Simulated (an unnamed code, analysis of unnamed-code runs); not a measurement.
# V_O (0) in a 72-atom cell of SiO2 (P3_121), part 2 of 2

One charge state (0) of a vacancy in SiO2 (P3_121), run in a cell of 72 host atoms with 1 O taken out.

unnamed code; plane-wave PAW DFT, PBE; relaxation and single points of a defect supercell.

So far. Step 2 (Geometry, PBE): Among the atoms that came to bonding distance: Si10–Si29 2.46 Å (from 3.12).

**3. Single point**

Level of this step: plane-wave PAW DFT, PBE; single point of a neutral defect supercell on the structure relaxed with PBE; PAW set soft_1 (unnamed code).

This run also reports how far each state near the gap is spread.

Contents of q0.point/input.yaml:

```yaml
crystal:
  checkpoint: "../q0.relax_smeared.run"
  host: checkpoint
basis:
  ecutwfc: 420
  xc_grid: 2
hamiltonian:
  xc: pbe
  pseudopotentials: { kind: paw, paw: { folder: soft_1 } }
kpoints:
  mp_grid: { grid: [1, 1, 1] }
scf:
  occupations: { method: fermi_dirac, width: 0.01 }
  max_iter: 60
output:
  forces: true
  eigenvalues: true
  charged_corrections:
    epsilon: [2.49, 2.49, 2.52]
    static_epsilon: [4.64, 4.64, 4.86]
    defect_position: [0.292776, 0.420713, 0.563902]
  eigenstates: { localisation: true }
  populations: true
  band_densities: [{ bands: [v1, v1] }, { bands: [c1, c1] }]
  write_density: true
  write_potential: true
  volumetric_format: npy
checkpoint:
  read: "../q0.relax_smeared.run"
  write: "../q0.point.run"
  compress: false
  write_wavefunctions: false
  write_every: 100000
```

Launch:

```
$ dft run input.yaml --threads 4 --pin off --max-ram 11304MiB --backend cpu --events-out ev --progress --plain --runs-dir out
```

Numbers of over 12 decimals in the logs are rounded to 6 here.

The program printed:

```text
[...]
crystal.checkpoint: the structure is that of <dir>, a `relax` run, at its step 9: its result, under pbe at a charge of 0 e; 71 atoms read, 0 with a starting moment; crystal.structure_sha256 for this input is
[...]
Crystal: 71 atoms, lattice volume = 962.188 Å³
Basis set: ecut = 420 eV, 18793 PW (Γ), exchange–correlation on 144×144×150 points (8 copies of the dense FFT grid, shifted against one another)
Bands: 260, of which v1, the nominal top of the filled ones, is band 189 counted from 1 (188 counted from 0)
Symmetry: 1 space group operations
[...]
k-points: 1
[...]
Stability of the state it starts from, as read at its close in the unpolarized treatment: not read negative (Ritz values of 1 − χ₀K, real part plus size of imaginary part, from 1.0 to 1.3, by its mixing steps under no symmetry)
[...]
SCF iter   1: F=—  HF=-42007.925198 eV  |F-HF|=—  |Δ(HF+E_count)|=         —  Δρ=2.48e-6  dr2=4.85e-8  ethr=4.06e-11  ⟨swp⟩=5.0  Hψ=622  notcnv=0
[...]
SCF iter   2: F=-42007.925198 eV  HF=-42007.925198 eV  |F-HF|=6.16e-9  |Δ(HF+E_count)|=  1.09e-10  Δρ=8.21e-7  dr2=7.13e-9  ethr=1.28e-11  ⟨swp⟩=9.0  Hψ=1614  notcnv=0
SCF 1 converged in 2 iterations: F = -42007.925198 eV  dr2 = 7.13e-9
[...]
SCF converged after 2 iterations
Free energy (F): -42007.925198 eV
[...]
Internal energy: -42007.925198 eV  (E = F + TS)
E sigma→0 (E₀):  -42007.925198 eV
Fermi energy:    4.978018 eV
[...]
--- Forces (eV/Å), atoms counted from 1 ---
  atom   1  Si     0.00076995     0.00100103     0.00046095
  atom   2  Si    -0.00124208    -0.00309408    -0.00473642
  [... 1 atom left out ...]
  atom   4  O     -0.00161438     0.00126679    -0.00004426
  [... 4 atoms left out ...]
  atom   9  O      0.00796855     0.00055575    -0.00710968
  atom  10  Si     0.00438852     0.00099486    -0.00312681
  [... 3 atoms left out ...]
  atom  14  O     -0.00309511    -0.00597951     0.00721710
  atom  15  O      0.00406356    -0.00894128     0.00720251
  [... 9 atoms left out ...]
  atom  25  O     -0.00144387    -0.00117088    -0.00139429
  [... 1 atom left out ...]
  atom  27  Si     0.00063023    -0.00217658     0.00295789
  [... 1 atom left out ...]
  atom  29  Si    -0.00716980     0.00550650     0.00236374
  [... 3 atoms left out ...]
  atom  33  O     -0.00058919     0.00491696    -0.00342980
  atom  34  O      0.00127069     0.00174920     0.00098745
  [... 37 atoms left out ...]
  max |Σ_I F_I| component: 1.50e-5 eV/Å
--- Band table (eV) ---
[...]
--- Löwdin populations: 71 sites ---
  site symbol       q [e]
     0     Si      2.2714
     1     Si      2.2744
  [... 1 atom left out ...]
     3      O      6.7493
  [... 4 atoms left out ...]
     8      O      6.7474
     9     Si      2.6709
  [... 3 atoms left out ...]
    13      O      6.7510
    14      O      6.7512
  [... 9 atoms left out ...]
    24      O      6.7569
  [... 1 atom left out ...]
    26     Si      2.2755
  [... 1 atom left out ...]
    28     Si      2.6597
  [... 3 atoms left out ...]
    32      O      6.7506
    33      O      6.7463
  [... 37 atoms left out ...]
  spilling = 0.013647 (of n_electrons = 378.000000)
--- Band densities, each state counted as filled ---
  window                                       electrons  max residual (eV)  cut levels
  bands: [v1, v1]                               2.000000             1.3e-9           0
  bands: [c1, c1]                               2.000000             3.7e-5           0
```

Elapsed: 5.8 s, on 4 threads of Arm Neoverse V1, shared host; peak memory 0.99 GiB.

States next to the filling edge at the first k-point, on the run's own zero (eigenstates.tsv). The participation number counts the atoms that a state is spread over, of 71; bands count from 0.

```csv
spin,band,energy (eV),occupation,participation,largest share on,share
both,183,1.755,2.00,29.4,O61,0.08
both,184,1.836,2.00,30.9,O26,0.07
both,185,1.875,2.00,32.1,O32,0.08
both,186,1.909,2.00,26.9,O22,0.07
both,187,1.960,2.00,24.5,O9,0.11
both,188,2.260,2.00,8.8,Si10,0.19
both,189,7.696,0.00,67.2,O22,0.02
both,190,8.603,0.00,9.9,Si29,0.21
both,191,8.673,0.00,8.3,Si29,0.24
both,192,9.003,0.00,10.5,Si10,0.20
both,193,9.484,0.00,51.8,O69,0.04
```

Under PBE at the zone centre alone, the highest filled state is spread over 9 of 71 atoms, and the lowest empty one, 5.44 eV above it, is spread over 67 of 71 atoms.

Valence electrons by atom (Löwdin), nearest atoms first, with the excess over far atoms of the same element, which can also hold differences between inequivalent host sites (the log counts sites from 0):

```csv
atom,distance from the centre (Å),electrons,excess
Si29,1.25,2.660,0.390
Si10,1.39,2.671,0.401
O33,2.19,6.751,-0.006
O9,2.37,6.747,-0.009
O34,2.43,6.746,-0.010
O4,2.46,6.749,-0.007
O14,2.56,6.751,-0.005
O15,2.69,6.751,-0.005
```

Smooth density of the highest filled band in the bc plane at fractional x = 0.293, through the centre, with atoms of Si and O within 0.45 Å of it.

Ten steps, logarithmic in the rise over the least value, from '_' (0.00 Å⁻³) to '@' (0.27 Å⁻³), each cell a mean:
```
________________________________________________________
________________________________________________________
________________________________________________________
______________________________....______________________
____________________________..::::..____________________
______________________________..::..____________________
________________..::::--::______________________________
________::::..__::==******--..__________________________
....__..==++--..++##%%@@%%##--..______......____________
..::::__==**--::**%%@@@@@@%%++..--==....::::..__..::..__
..........::..::**%%@@@@%%##++..==++--..::::..____::____
____..________::--**%%%%##++--__--==::__________________
________________..::==++==--..____..____________________
____________________........____________________________
________________________________________________________
________________________________________________________
__..::..________________________________________________
____....________________________________________________
________________________________________________________
________________________________________________________
________________________________________________________
__________________________________________________..____
______________________..__________________________....__
________________________________________________________
```
Columns run along b (10.0 Å), rows up along c (11.0 Å). Atoms in or near the plane, at fractional coordinates: Si at (0.26, 0.00), O at (0.41, 0.07), Si at (0.28, 0.52), Si at (0.76, 0.00), Si at (0.50, 0.17), O at (0.92, 0.07), Si at (0.75, 0.50), Si at (0.47, 0.65), O at (0.89, 0.58).

Smooth density of the lowest empty band in the bc plane at fractional x = 0.293, through the centre, with atoms of Si and O within 0.45 Å of it.

Ten steps, logarithmic in the rise over the least value, from '0' (0.00 × 1e-2 Å⁻³) to '9' (2.80 × 1e-2 Å⁻³), each cell a mean:
```
4444454456543344444444676434
4554444456654444444334666554
4444443445554444443333455554
3334444444444333344444445544
0013444444433211234444445443
0013444433332100134444455553
3133444322112212234444445555
4333222210111123433344433455
4421100003454223311123213323
3313400025666401023113237861
2311112125665300013123326751
3332234323442001211234432212
4444444321000123344444565444
4444443222222334445544565544
4444443222333334444444455544
2113444333343332344444444443
0331344444444310134444445543
1541244444555410024455555554
3112344455556542334444555666
6554334444445654543334444566
6653113443233356531024422434
4641103552798446412125427984
3442124652798434421246527994
3443345554244134433455543541
```
Columns run along b (10.0 Å), rows up along c (11.0 Å). Atoms in or near the plane, at fractional coordinates: Si at (0.26, 0.00), O at (0.41, 0.07), Si at (0.28, 0.52), Si at (0.76, 0.00), Si at (0.50, 0.17), O at (0.92, 0.07), Si at (0.75, 0.50), Si at (0.47, 0.65), O at (0.89, 0.58).

Valence density in the bc plane at fractional x = 0.293, through the centre, with atoms of Si and O within 0.45 Å of it. It is the smooth field of the valence electrons, not physical close to the nuclei.

Ten steps, logarithmic in the rise over the least value, from '0' (0.0 e/Å³) to '9' (6.6 e/Å³), each cell a mean:
```
0001234333332100012343333321
0000234432110000012344321100
0000122321100000011233211000
2221111110000111111111100001
4432100000001333210000000013
5543100000012455320000000124
5543210000123455421000000124
3333332111223344321100012333
3345654222344333444311246765
3345765433444334566532469986
3234554334443333566543468985
1012333333332112344432356653
0000123443221000122333333211
0000123443210000011334321000
1111112332100000001223211000
3432111110000122211111100001
5664210000001244421000000013
6775210000001356531000000023
5654210000012355532100000123
3443221001233333333210012333
3334432113466533344432135665
4334554335899743345543358997
3223444346899742234443468996
2112333234676421123332346764
```
Columns run along b (10.0 Å), rows up along c (11.0 Å). Atoms in or near the plane, at fractional coordinates: Si at (0.26, 0.00), O at (0.41, 0.07), Si at (0.28, 0.52), Si at (0.76, 0.00), Si at (0.50, 0.17), O at (0.92, 0.07), Si at (0.75, 0.50), Si at (0.47, 0.65), O at (0.89, 0.58).

From the caveats of place-levels on the PBE run of this state at the zone centre alone, each cut to its opening words:

- charge 0: its only k-point is the zone centre, where a defect's energies can be off by tenths of an eV or more
- charge 0: its displacements don't fall off away from the defect: farther atoms stand 0.07 Å off the host's places

**4. Results**

```yaml
charge: 0
total_moment: none, the run has no spin polarisation
energy_gained_in_the_first_finished_relaxation_of_this_state_as_set_up: 3.23 eV, from the randomly displaced start
largest_displacement_from_the_ideal_sites: 0.54 Å
atoms_nearest_to_the_centre: Si 1.25, Si 1.39, O 2.19, O 2.37, O 2.43, O 2.46 Å
highest_filled_state_at_the_first_k_point: spread over 9 of 71 atoms
lowest_empty_state_at_the_first_k_point: 5.44 eV above it, spread over 67 of 71 atoms
```

In words: At charge 0 the cell relaxes by 3.23 eV from its start (a figure that depends in part on that start) in its first finished relaxation; after the last one (PBE) atoms stand up to 0.54 Å from the ideal sites; at the first k-point the highest filled state is spread over 9 of 71 atoms and the lowest empty one lies 5.44 eV above it. place-levels (PBE) holds charge 0 at 0 μB, and puts (+1/0) at 0.41 eV (no change of the lowest state) above the valence top, with a gap of 5.68 eV. The energy fell by 3.231 eV from the randomly displaced start; against the sites as typed, O33 ends farthest off, by 0.54 Å, once the mean shift is taken out. Limits: sampling at the zone centre alone can move energies of charged and open-shell states by tenths of an eV or more in cells of this size; PBE makes the gap too small and tends to spread out bound carriers.

[Logs are printed without paths, hosts, clocks, repeated set-up lines and the standing remarks that a program may print on its own settings, such as how far it seeks lower states.]

[Hosts, paths, dates, database ids (printed as entryN), source tags and the programs' standing remarks are cut or masked in the printed files.]

[A defect's name tells the site on which it was built; relaxed atoms can leave that site.]

[For some hosts the program warned that the k-mesh of the response run may be too coarse for force constants and the static dielectric constant; such warnings are not shown here.]
